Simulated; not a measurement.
# C_Sn in SnO2 (P4_2/mnm), charge −1

How does the lattice of SnO2 (P4_2/mnm) respond to C_Sn at charge −1, and which states lie at the filling edge? The model is a cell of 72 host atoms with 1 Sn taken out and 1 C put in.

Calculated with an electronic-structure code; plane-wave PAW DFT, r2SCAN; relaxation and single points of a defect supercell at fixed charge in a uniform background.

**1. The structure**

The cell holds 72 atoms: 23 Sn, 48 O and 1 C. Its edges and angles: a = 9.516 Å, b = 9.516 Å, c = 9.602 Å, α = 90.0°, β = 90.0°, γ = 90.0°. It derives from SnO2 (space group P4_2/mnm). Nearest the centre at fractional (0.500, 0.500, 0.667): C68 at 0.00 Å, O71 at 2.06 Å, O18 at 2.06 Å, O28 at 2.07 Å, O45 at 2.07 Å, O34 at 2.07 Å, O51 at 2.07 Å, Sn62 at 3.20 Å. The cell carries charge −1.

Screening for the image-charge correction: ε∞ = (4.60, 4.60, 4.91), ε0 = (13.48, 13.48, 10.42), from a response run on this crystal (DFPT, PBEsol) at that run's own cell.

The cell's shortest repeat is 9.5 Å.

Spin is on, and the cell's moment is fixed at 1 μB.

**2. Relaxation, r2SCAN**

Random displacements of about 0.05 Å break the site symmetry at the start, so that the relaxation can reach a distorted minimum if there is one. Forces are taken at one point at (¼, ¼, ¼). The cell holds 1 electron more than the neutral one, with a uniform background that keeps it neutral on the whole. The electron count is odd, so at least one spin is unpaired; this run locks the moment at 1 μB.

qm1_M1.relax/input.yaml

```yaml
crystal:
  lattice:
    - [9.51550307, 0.0, 0.0]
    - [0.0, 9.51550307, 0.0]
    - [0.0, 0.0, 9.60204439]
  atoms:
    - { symbol: Sn, position: [0.25, 0.25, 0.16666667] }
    - { symbol: Sn, position: [0.0, 0.0, 0.0] }
    - { symbol: O, position: [0.09702862, 0.40297138, 0.16666667] }
    - { symbol: O, position: [0.40297138, 0.09702862, 0.16666667] }
    - { symbol: O, position: [0.15297138, 0.15297138, 0.0] }
    - { symbol: O, position: [0.34702862, 0.34702862, 0.0] }
    - { symbol: Sn, position: [0.25, 0.25, 0.5] }
    - { symbol: Sn, position: [0.0, 0.0, 0.33333333] }
    - { symbol: O, position: [0.09702862, 0.40297138, 0.5] }
    - { symbol: O, position: [0.40297138, 0.09702862, 0.5] }
    - { symbol: O, position: [0.15297138, 0.15297138, 0.33333333] }
    - { symbol: O, position: [0.34702862, 0.34702862, 0.33333333] }
    - { symbol: Sn, position: [0.25, 0.25, 0.83333333] }
    - { symbol: Sn, position: [0.0, 0.0, 0.66666667] }
    - { symbol: O, position: [0.09702862, 0.40297138, 0.83333333] }
    - { symbol: O, position: [0.40297138, 0.09702862, 0.83333333] }
    - { symbol: O, position: [0.15297138, 0.15297138, 0.66666667] }
    - { symbol: O, position: [0.34702862, 0.34702862, 0.66666667] }
    - { symbol: Sn, position: [0.25, 0.75, 0.16666667] }
    - { symbol: Sn, position: [0.0, 0.5, 0.0] }
    - { symbol: O, position: [0.09702862, 0.90297138, 0.16666667] }
    - { symbol: O, position: [0.40297138, 0.59702862, 0.16666667] }
    - { symbol: O, position: [0.15297138, 0.65297138, 0.0] }
    - { symbol: O, position: [0.34702862, 0.84702862, 0.0] }
    - { symbol: Sn, position: [0.25, 0.75, 0.5] }
    - { symbol: Sn, position: [0.0, 0.5, 0.33333333] }
    - { symbol: O, position: [0.09702862, 0.90297138, 0.5] }
    - { symbol: O, position: [0.40297138, 0.59702862, 0.5] }
    - { symbol: O, position: [0.15297138, 0.65297138, 0.33333333] }
    - { symbol: O, position: [0.34702862, 0.84702862, 0.33333333] }
    - { symbol: Sn, position: [0.25, 0.75, 0.83333333] }
    - { symbol: Sn, position: [0.0, 0.5, 0.66666667] }
    - { symbol: O, position: [0.09702862, 0.90297138, 0.83333333] }
    - { symbol: O, position: [0.40297138, 0.59702862, 0.83333333] }
    - { symbol: O, position: [0.15297138, 0.65297138, 0.66666667] }
    - { symbol: O, position: [0.34702862, 0.84702862, 0.66666667] }
    - { symbol: Sn, position: [0.75, 0.25, 0.16666667] }
    - { symbol: Sn, position: [0.5, 0.0, 0.0] }
    - { symbol: O, position: [0.59702862, 0.40297138, 0.16666667] }
    - { symbol: O, position: [0.90297138, 0.09702862, 0.16666667] }
    - { symbol: O, position: [0.65297138, 0.15297138, 0.0] }
    - { symbol: O, position: [0.84702862, 0.34702862, 0.0] }
    - { symbol: Sn, position: [0.75, 0.25, 0.5] }
    - { symbol: Sn, position: [0.5, 0.0, 0.33333333] }
    - { symbol: O, position: [0.59702862, 0.40297138, 0.5] }
    - { symbol: O, position: [0.90297138, 0.09702862, 0.5] }
    - { symbol: O, position: [0.65297138, 0.15297138, 0.33333333] }
    - { symbol: O, position: [0.84702862, 0.34702862, 0.33333333] }
    - { symbol: Sn, position: [0.75, 0.25, 0.83333333] }
    - { symbol: Sn, position: [0.5, 0.0, 0.66666667] }
    - { symbol: O, position: [0.59702862, 0.40297138, 0.83333333] }
    - { symbol: O, position: [0.90297138, 0.09702862, 0.83333333] }
    - { symbol: O, position: [0.65297138, 0.15297138, 0.66666667] }
    - { symbol: O, position: [0.84702862, 0.34702862, 0.66666667] }
    - { symbol: Sn, position: [0.75, 0.75, 0.16666667] }
    - { symbol: Sn, position: [0.5, 0.5, 0.0] }
    - { symbol: O, position: [0.59702862, 0.90297138, 0.16666667] }
    - { symbol: O, position: [0.90297138, 0.59702862, 0.16666667] }
    - { symbol: O, position: [0.65297138, 0.65297138, 0.0] }
    - { symbol: O, position: [0.84702862, 0.84702862, 0.0] }
    - { symbol: Sn, position: [0.75, 0.75, 0.5] }
    - { symbol: Sn, position: [0.5, 0.5, 0.33333333] }
    - { symbol: O, position: [0.59702862, 0.90297138, 0.5] }
    - { symbol: O, position: [0.90297138, 0.59702862, 0.5] }
    - { symbol: O, position: [0.65297138, 0.65297138, 0.33333333] }
    - { symbol: O, position: [0.84702862, 0.84702862, 0.33333333] }
    - { symbol: Sn, position: [0.75, 0.75, 0.83333333] }
    - { symbol: C, position: [0.5, 0.5, 0.66666667] }
    - { symbol: O, position: [0.59702862, 0.90297138, 0.83333333] }
    - { symbol: O, position: [0.90297138, 0.59702862, 0.83333333] }
    - { symbol: O, position: [0.65297138, 0.65297138, 0.66666667] }
    - { symbol: O, position: [0.84702862, 0.84702862, 0.66666667] }
  host:
    repeats: [2, 2, 3]
    atoms:
      - { symbol: Sn, position: [0.5, 0.5, 0.5] }
      - { symbol: Sn, position: [0.0, 0.0, 0.0] }
      - { symbol: O, position: [0.19405723, 0.80594277, 0.5] }
      - { symbol: O, position: [0.80594277, 0.19405723, 0.5] }
      - { symbol: O, position: [0.30594277, 0.30594277, 0.0] }
      - { symbol: O, position: [0.69405723, 0.69405723, 0.0] }
total_charge: -1
basis:
  ecutwfc: 500
  xc_grid: 2
hamiltonian:
  xc: r2scan
  pseudopotentials: { kind: paw, paw: { folder: soft_1 } }
kpoints:
  mp_grid: { grid: [1, 1, 1], shift: [0.25, 0.25, 0.25] }
magnetization:
  spin_polarized: true
  initial_magnetization: 1
  spin_locking: { lock_magnetization: hard }
scf:
  occupations: { method: fixed }
  max_iter: 60
output:
  forces: true
  charged_corrections:
    epsilon: [4.6, 4.6, 4.91]
    static_epsilon: [13.48, 13.48, 10.42]
    defect_position: [0.5, 0.5, 0.666667]
relax:
  f_tol: 0.02
  max_steps: 80
  random_displacement: { amplitude: 0.05, seed: 6027 }
checkpoint:
  write: "../qm1_M1.relax.run"
  compress: false
  write_wavefunctions: true
  write_every: 100000
```

The run is started by

```sh
$ dft run input.yaml --threads 4 --pin off --max-ram 15073MiB --backend cpu --events-out ev --progress --plain --runs-dir out
```

Numbers of over 12 decimals in the logs are rounded to 6 here.

The program printed:

```text
[... repeated set-up lines and file paths are left out, and long positions are rounded to six places ...]
Warning: This run holds its total moment fixed (magnetization.spin_locking.lock_magnetization: hard) and mixes its density by anderson or broyden (scf.mixing.algorithm, typed or taken by auto). [...]
Engine: dft, aarch64-unknown-linux-gnu
Pseudopotentials: kind: paw
Pseudopotential: Sn, paw, valence charge 14, recommended cutoff 500 eV (meta_gga), soft_1/Sn.paw
Pseudopotential: O, paw, valence charge 6, recommended cutoff 500 eV (meta_gga), soft_1/O.paw
Pseudopotential: C, paw, valence charge 4, recommended cutoff 500 eV (meta_gga), soft_1/C.paw
Functional definition: r2SCAN
  parameter k0 = 0.174
  parameter k1 = 0.065
  parameter a1 = 4.9479
  exchange = r2scan_x(k0 = k0, k1 = k1, a1 = a1)
  correlation = r2scan_c
Crystal: 72 atoms, lattice volume = 869.415 Å³
Basis set: ecut = 500 eV, 22119 PW (Γ), exchange–correlation on 144×144×144 points (8 copies of the dense FFT grid, shifted against one another)
Bands: 380, of which v1, the nominal top of the filled ones, is band 308 counted from 1 (307 counted from 0)
Symmetry: 1 space group operations
k-points: 1
Non-local potential: Sn, projectors of the file, l = 0: 2, l = 1: 2, l = 2: 2, l = 3: 1
Non-local potential: O, projectors of the file, l = 0: 2, l = 1: 2, l = 2: 1
Non-local potential: C, projectors of the file, l = 0: 2, l = 1: 2, l = 2: 1
PAW form: soft (Blöchl's): semilocal exchange-correlation on the pseudo side does not see the compensation charge
PAW frozen core: Sn, regenerated for the run's functional (the file was generated under x = pbe(κ = 0.804, μ = 0.219515), c = pbe(β = 0.066725))
PAW frozen core: O, regenerated for the run's functional (the file was generated under x = pbe(κ = 0.804, μ = 0.219515), c = pbe(β = 0.066725))
PAW frozen core: C, regenerated for the run's functional (the file was generated under x = pbe(κ = 0.804, μ = 0.219515), c = pbe(β = 0.066725))
PAW one-centre angular grid: Sn, 590 points (default); XC on 160 Gauss nodes
PAW one-centre angular grid: O, 302 points (default); XC on 160 Gauss nodes
PAW one-centre angular grid: C, 302 points (default); XC on 219 of its mesh's 2255 points in the sphere
Initial density: superposition of atomic densities (chi_scale 0.1, normalization cell, long waves kept (reshape's long-wave potential 0.41 eV rms))
Starting moments: Σ|m| = 1 μB on 72 of 72 sites
Initial wavefunctions: pseudopotential atomic-orbital guess
Functional: x = r2scan, c = r2scan; τ floored in thin density (d = 2e-4 eV/Å³)
SCF iter   1: F=—  HF=-166423.579402 eV  |F-HF|=—  |Δ(HF+E_count)|=         —  Δρ=4.29e-2 (↑4.11e-2 ↓4.29e-2)  dr2=5.80e1  dr2_τ=1.59e0  dr2_m=3.82e-2  M=1.000 μB ∫|m|=1.011 μB  β_m=1.20  ethr=3.10e-3  ⟨swp⟩=4.0  Hψ=2438  notcnv=0  defer=138
preconditioner: auto → Resta (q_TF=auto, 2.575 Å⁻¹)  ε∞=3.3  [insulator: Δε(μ)=0.829 eV  Ē_g=20.818 eV  n_scr=250 (ndim 8)  ℏωp=31.2 eV  f_vac=0.000  ε∞_Penn≈3.3]
spin=Collinear: Resta preconditioning applied to the charge; magnetization (m = ρ↑ − ρ↓) channel mixes plain (no charge-response kernel on spin).
SCF iter   2: F=—  HF=-166418.602536 eV  |F-HF|=—  |Δ(HF+E_count)|=    4.98e0  Δρ=2.66e-2 (↑2.65e-2 ↓2.66e-2)  dr2=1.80e1  dr2_τ=1.38e-1  dr2_m=2.54e-2  M=1.000 μB ∫|m|=1.092 μB  β_m=1.20  ethr=3.10e-3  ⟨swp⟩=2.5  Hψ=1278  notcnv=0  defer=139  κ⁻¹=1.0e0(r=1)
SCF iter   3: F=—  HF=-166418.855173 eV  |F-HF|=—  |Δ(HF+E_count)|=   2.53e-1  Δρ=1.48e-2 (↑1.47e-2 ↓1.48e-2)  dr2=3.90e0  dr2_τ=5.11e-2  dr2_m=9.21e-3  M=1.000 μB ∫|m|=1.156 μB  β_m=1.20  ethr=2.92e-3  ⟨swp⟩=3.0  Hψ=1152  notcnv=0  defer=138  κ⁻¹=6.8e-2(r=2)
SCF iter   4: F=—  HF=-166419.295938 eV  |F-HF|=—  |Δ(HF+E_count)|=   4.41e-1  Δρ=7.04e-3 (↑7.04e-3 ↓7.02e-3)  dr2=8.09e-1  dr2_τ=1.82e-2  dr2_m=3.45e-3  M=1.000 μB ∫|m|=1.105 μB  β_m=1.20  ethr=6.35e-4  ⟨swp⟩=2.5  Hψ=1177  notcnv=0  defer=141  κ⁻¹=1.9e-2(r=3)
SCF iter   5: F=—  HF=-166419.441479 eV  |F-HF|=—  |Δ(HF+E_count)|=   1.46e-1  Δρ=1.81e-3 (↑1.74e-3 ↓1.81e-3)  dr2=5.25e-2  dr2_τ=1.54e-3  dr2_m=5.63e-4  M=1.000 μB ∫|m|=1.110 μB  β_m=1.20  ethr=1.32e-4  ⟨swp⟩=2.5  Hψ=855  notcnv=0  defer=141  κ⁻¹=2.1e-3(r=4)
SCF iter   6: F=—  HF=-166419.463375 eV  |F-HF|=—  |Δ(HF+E_count)|=   2.19e-2  Δρ=1.01e-3 (↑9.93e-4 ↓1.01e-3)  dr2=1.58e-2  dr2_τ=5.03e-4  dr2_m=8.79e-5  M=1.000 μB ∫|m|=1.115 μB  β_m=1.20  ethr=8.54e-6  ⟨swp⟩=2.5  Hψ=921  notcnv=0  defer=141  κ⁻¹=4.2e-4(r=5)
SCF iter   7: F=—  HF=-166419.473835 eV  |F-HF|=—  |Δ(HF+E_count)|=   1.05e-2  Δρ=4.60e-4 (↑4.60e-4 ↓4.34e-4)  dr2=2.76e-3  dr2_τ=9.14e-5  dr2_m=4.15e-5  M=1.000 μB ∫|m|=1.117 μB  β_m=1.20  ethr=2.56e-6  ⟨swp⟩=2.5  Hψ=1083  notcnv=0  defer=141  κ⁻¹=6.6e-5(r=6)
SCF iter   8: F=—  HF=-166419.476885 eV  |F-HF|=—  |Δ(HF+E_count)|=   3.05e-3  Δρ=1.79e-4 (↑1.73e-4 ↓1.79e-4)  dr2=4.58e-4  dr2_τ=1.33e-5  dr2_m=5.41e-6  M=1.000 μB ∫|m|=1.116 μB  β_m=1.20  ethr=4.49e-7  ⟨swp⟩=2.0  Hψ=1057  notcnv=0  defer=138  κ⁻¹=1.4e-5(r=7)
SCF iter   9: F=—  HF=-166419.477058 eV  |F-HF|=—  |Δ(HF+E_count)|=   1.73e-4  Δρ=7.54e-5 (↑7.54e-5 ↓7.48e-5)  dr2=1.04e-4  dr2_τ=2.19e-6  dr2_m=3.92e-7  M=1.000 μB ∫|m|=1.116 μB  β_m=1.20  ethr=7.45e-8  ⟨swp⟩=2.0  Hψ=1008  notcnv=0  defer=141  κ⁻¹=2.1e-6(r=8)
SCF iter  10: F=—  HF=-166419.477089 eV  |F-HF|=—  |Δ(HF+E_count)|=   3.05e-5  Δρ=1.99e-5 (↑1.98e-5 ↓1.99e-5)  dr2=7.76e-6  dr2_τ=1.92e-7  dr2_m=3.16e-7  M=1.000 μB ∫|m|=1.117 μB  β_m=1.20  ethr=1.63e-9  ⟨swp⟩=2.0  Hψ=2302  notcnv=0  κ⁻¹=8.4e-7(r=8)
SCF iter  11: F=-166419.477096 eV  HF=-166419.477095 eV  |F-HF|=9.13e-7  |Δ(HF+E_count)|=   6.32e-6  Δρ=1.19e-5 (↑1.18e-5 ↓1.19e-5)  dr2=2.01e-6  dr2_τ=7.06e-8  dr2_m=3.32e-8  M=1.000 μB ∫|m|=1.117 μB  ethr=1.26e-9  ⟨swp⟩=3.0  Hψ=1938  notcnv=0
SCF 1 converged in 11 iterations: F = -166419.477096 eV  dr2 = 2.01e-6
  greatest PAW one-centre occupation: 0.996 electrons in one spin orbital (limit 2), on the Sn atom at site 1 (counted from 0), in its partial waves of l = 2
relax step   1: F+E_penalty+E_count = -166419.47709585 eV  Δ(F+E_penalty+E_count) = +0.000e0 eV  max|allowed force component| = 2.301e0 eV/Å  Δτ_max = 0.0000 Å  (11 SCF iters, dr2 threshold 1.00e-5 eV, accepted)
[... the SCF cycles and remarks between the steps are left out from here to the last step ...]
relax step   2: F+E_penalty+E_count = -166421.25438616 eV  Δ(F+E_penalty+E_count) = -1.777e0 eV  max|allowed force component| = 1.058e0 eV/Å  Δτ_max = 0.1236 Å  (8 SCF iters, dr2 threshold 1.00e-4 eV, accepted)
[...]
SCF iter   2: F=—  HF=-166425.960289 eV  |F-HF|=—  |Δ(HF+E_count)|=   1.43e-4  Δρ=7.30e-5 (↑7.30e-5 ↓7.30e-5)  dr2=6.25e-5  dr2_τ=1.26e-6  dr2_m=9.92e-9  M=1.000 μB ∫|m|=1.086 μB  β_m=1.20  ethr=2.58e-8  ⟨swp⟩=2.0  Hψ=1435  notcnv=0  defer=136  κ⁻¹=1.0e0(r=1)
SCF iter   3: F=—  HF=-166425.961369 eV  |F-HF|=—  |Δ(HF+E_count)|=   1.08e-3  Δρ=4.38e-5 (↑4.37e-5 ↓4.38e-5)  dr2=2.14e-5  dr2_τ=4.75e-7  dr2_m=2.77e-9  M=1.000 μB ∫|m|=1.086 μB  β_m=1.20  ethr=1.02e-8  ⟨swp⟩=2.0  Hψ=1167  notcnv=0  defer=136  κ⁻¹=3.3e-2(r=2)
SCF iter   4: F=—  HF=-166425.961375 eV  |F-HF|=—  |Δ(HF+E_count)|=   6.37e-6  Δρ=1.23e-5 (↑1.23e-5 ↓1.22e-5)  dr2=2.57e-6  dr2_τ=4.34e-8  dr2_m=1.36e-9  M=1.000 μB ∫|m|=1.086 μB  β_m=1.20  ethr=3.47e-9  ⟨swp⟩=2.0  Hψ=1216  notcnv=0  defer=136  κ⁻¹=1.6e-3(r=3)
SCF iter   5: F=—  HF=-166425.961376 eV  |F-HF|=—  |Δ(HF+E_count)|=   9.87e-7  Δρ=5.16e-6 (↑5.16e-6 ↓5.13e-6)  dr2=6.55e-7  dr2_τ=7.55e-9  dr2_m=1.04e-9  M=1.000 μB ∫|m|=1.086 μB  β_m=1.20  ethr=4.17e-10  ⟨swp⟩=2.0  Hψ=1234  notcnv=0  defer=136  κ⁻¹=3.6e-4(r=4)
SCF iter   6: F=—  HF=-166425.961376 eV  |F-HF|=—  |Δ(HF+E_count)|=   9.35e-8  Δρ=1.53e-6 (↑1.48e-6 ↓1.53e-6)  dr2=5.10e-8  dr2_τ=9.69e-10  dr2_m=9.58e-10  M=1.000 μB ∫|m|=1.086 μB  β_m=1.20  ethr=1.63e-11  ⟨swp⟩=3.0  Hψ=2903  notcnv=0  κ⁻¹=1.0e-4(r=5)
SCF iter   7: F=-166425.961376 eV  HF=-166425.961376 eV  |F-HF|=1.32e-8  |Δ(HF+E_count)|=   1.21e-8  Δρ=8.48e-7 (↑8.37e-7 ↓8.48e-7)  dr2=1.13e-8  dr2_τ=2.63e-10  dr2_m=7.82e-11  M=1.000 μB ∫|m|=1.086 μB  ethr=8.30e-12  ⟨swp⟩=3.0  Hψ=1960  notcnv=0
SCF 20 converged in 7 iterations: F = -166425.961376 eV  dr2 = 1.13e-8
relax step  20: F+E_penalty+E_count = -166425.96137633 eV  Δ(F+E_penalty+E_count) = -1.401e-4 eV  max|allowed force component| = 1.653e-2 eV/Å  Δτ_max = 0.0029 Å  (7 SCF iters, accepted)
NSCF: frozen V_eff on 1 k-points
the band table was solved once a step of the walk had ended and its energy, with any forces and stress, was formed, with the checks that follow a solve (3320 applications of the Hamiltonian). They found nothing against the state; [...]
iter 1 solved again at ethr=1.84e-12 eV; its pass at ethr=3.10e-3 eV (dr2=1.13e-8 eV) is discarded
SCF iter   1: F=—  HF=-166425.961376 eV  |F-HF|=—  |Δ(HF+E_count)|=         —  Δρ=8.48e-7 (↑8.37e-7 ↓8.48e-7)  dr2=1.13e-8  dr2_τ=2.63e-10  dr2_m=7.81e-11  M=1.000 μB ∫|m|=1.086 μB  β_m=1.20  ethr=1.84e-12  ⟨swp⟩=2.0  Hψ=2633  notcnv=0
SCF iter   2: F=-166425.961376 eV  HF=-166425.961376 eV  |F-HF|=8.03e-9  |Δ(HF+E_count)|=   6.96e-9  Δρ=6.21e-7 (↑6.19e-7 ↓6.21e-7)  dr2=6.36e-9  dr2_τ=1.41e-10  dr2_m=4.63e-12  M=1.000 μB ∫|m|=1.086 μB  ethr=1.83e-12  ⟨swp⟩=3.0  Hψ=1384  notcnv=0
SCF 21 converged in 2 iterations: F = -166425.961376 eV  dr2 = 6.36e-9
NSCF: frozen V_eff on 1 k-points
the band table was solved once a step of the walk had ended and its energy, with any forces and stress, was formed, with the checks that follow a solve (2398 applications of the Hamiltonian). They found nothing against the state; [...]
SCF converged after 2 iterations
Stability not checked: this state was not tested for a lower state beside it, because the mixer in use, unlike msr1, does not test its closes by its own steps (another_mixer; see scf.mixing.algorithm and scf.lower_state_search)
Magnetization: 1.0000 μB (308.0000 up, 307.0000 down)
Absolute magnetization: 1.0706 μB (∫|ρ↑−ρ↓|, with the PAW one-centre terms)
Spin contamination: 0.0003 ħ² per cell (⟨S²⟩ above its minimum at these occupations)
Per-site moments (μB) at R_I (Å): [(0.00623307, 0.843897), (0.00671031, 0.840420), (0.0059096, 0.847615), [... 69 left out ...]
Free energy (F): -166425.961376 eV
Harris-Foulkes:  -166425.961376 eV  (|F-HF|=8.03e-9)
Internal energy: -166425.961376 eV  (E = F + TS)
E sigma→0 (E₀):  -166425.961376 eV
Fermi energy:    11.331506 (↑ 11.331506, ↓ 9.112069) eV
--- Per-component energies (eV) ---
  E_band       = -2057.007083
  E_kinetic    = 12190.069595
  E_local      = -38487.062336  (includes V_loc(G=0)·N_el)
  E_nonlocal   = 5856.938639
  E_hartree    = 17432.538944
  E_xc         = -6097.214820
  E_vxc        = -6908.043526  (∫ρ·V_xc dr)
  E_paw        = -109218.628738  (= ΣΔE_a)
  E_vpaw       = -10008.554157  (= ΣTr[D̂ρ^β])
  E_aug_tail   = 0.014982  (compensation charges beyond the density's cutoff)
  E_vtau       = 434.551764  (kinetic-family band-sum trace: ∫τ·v_τ [+ j·A + Jᵃ·Aᵃ] dr)
  E_ewald      = -48117.972083
  E_core_change = 15.354440  (= ΣΔE_core)
  E_smearing   = -0.000000  (= −TS)
  E_closure    = -0.000000  (closes the sum)
  E_deformation_potential = -17.290318  (in the stress; not in F)
  Σ components = -166425.961376   (vs F -166425.961376, Δ=0.00e0)
--- Forces (eV/Å), atoms counted from 1 ---
  atom   1  Sn    -0.00001788     0.00008408     0.00076331
  atom   2  Sn     0.00043940     0.00031837    -0.00086618
  [... 15 atoms left out ...]
  atom  18  O      0.00134421     0.00155909    -0.00005624
  [... 9 atoms left out ...]
  atom  28  O      0.00258550     0.00168867    -0.00066154
  [... 5 atoms left out ...]
  atom  34  O      0.00022647    -0.00106168    -0.00106832
  [... 10 atoms left out ...]
  atom  45  O      0.00159769     0.00133547    -0.00152865
  [... 5 atoms left out ...]
  atom  51  O     -0.00098586     0.00056974    -0.00109383
  [... 1 atom left out ...]
  atom  53  O      0.00003410     0.00011233    -0.00040383
  [... 2 atoms left out ...]
  atom  56  Sn     0.00035093     0.00029089     0.00069742
  [... 5 atoms left out ...]
  atom  62  Sn    -0.00515027    -0.00536295    -0.01652447
  [... 5 atoms left out ...]
  atom  68  C      0.00201173    -0.00025101    -0.00201461
  [... 2 atoms left out ...]
  atom  71  O      0.00086761     0.00184978     0.01109204
  [... 1 atom left out ...]
  max |Σ_I F_I| component: 2.62e-3 eV/Å
--- Charged-cell corrections in eV (Makov–Payne, q = -1.000 e, ε = [13.480, 13.480, 10.420]) ---
  F (periodic)     = -166425.961376  (uncorrected; the corrections below are reported, never added to it)
  E_corr1          = +0.171879  (monopole, q²α_M/2ε̄L, of the cell on which ε is isotropic)
  F Makov-Payne    = -166425.789497  (F + E_corr1; no measured alignment; for a localised charge, not one spread in a band: unchecked)
  no potential alignment in this run, which stands beside a crystal: run the host's input off dft write-host-input, and read the two finished runs by dft place-levels (neither reads a slab, a wire or a sheet, whose cell leaves a vacuum)
--- Band table (eV) ---
  k-point 0 ↑: bands = ["-15.5094", "-13.2742", "-13.2305", "-13.1742", [... 372 left out ...] "20.4925", "20.6213", "20.6275", "20.7653"]
  k-point 0 ↓: bands = ["-15.4930", "-13.2575", "-13.2154", "-13.1625", [... 372 left out ...] "20.5315", "20.6626", "20.6650", "20.8047"]
--- Relaxed structure (20 steps of the walk, 17 accepted, 0 SCFs on fresh bases) ---
  F+E_penalty+E_count = -166425.96137633 eV   max|allowed force component| = 1.653e-2 eV/Å
  atoms:
    - { symbol: Sn, position: [0.249459, 0.249157, 0.166150] }
    - { symbol: Sn, position: [0.002076, 0.001776, 0.001401] }
    [... 15 atoms left out ...]
    - { symbol: O, position: [0.343003, 0.342705, 0.665010] }
    [... 9 atoms left out ...]
    - { symbol: O, position: [0.432870, 0.594012, 0.511421] }
    [... 5 atoms left out ...]
    - { symbol: O, position: [0.399269, 0.605659, 0.836018] }
    [... 10 atoms left out ...]
    - { symbol: O, position: [0.594274, 0.432634, 0.511438] }
    [... 5 atoms left out ...]
    - { symbol: O, position: [0.605960, 0.398963, 0.836020] }
    [... 1 atom left out ...]
    - { symbol: O, position: [0.653451, 0.151555, 0.664860] }
    [... 2 atoms left out ...]
    - { symbol: Sn, position: [0.498560, 0.498258, -0.022078] }
    [... 5 atoms left out ...]
    - { symbol: Sn, position: [0.496823, 0.496520, 0.312550] }
    [... 5 atoms left out ...]
    - { symbol: C, position: [0.549610, 0.549370, 0.568430] }
    [... 2 atoms left out ...]
    - { symbol: O, position: [0.628198, 0.627960, 0.641470] }
    [... 1 atom left out ...]
```

Run time: 25 min. Hardware: 4 threads of Arm Neoverse V1, shared host; peak memory 4.8 GiB; 1.6 h of CPU time.

(Continued in part 2 of 2.)

[Logs are printed without paths, hosts, clocks, repeated set-up lines and the standing remarks that a program may print on its own settings, such as how far it seeks lower states.]

[Hosts, paths, dates, database ids (printed as entryN), source tags and the programs' standing remarks are cut or masked in the printed files.]

[A defect's name tells the site on which it was built; relaxed atoms can leave that site.]

[For some hosts the program warned that the k-mesh of the response run may be too coarse for force constants and the static dielectric constant; such warnings are not shown here.]
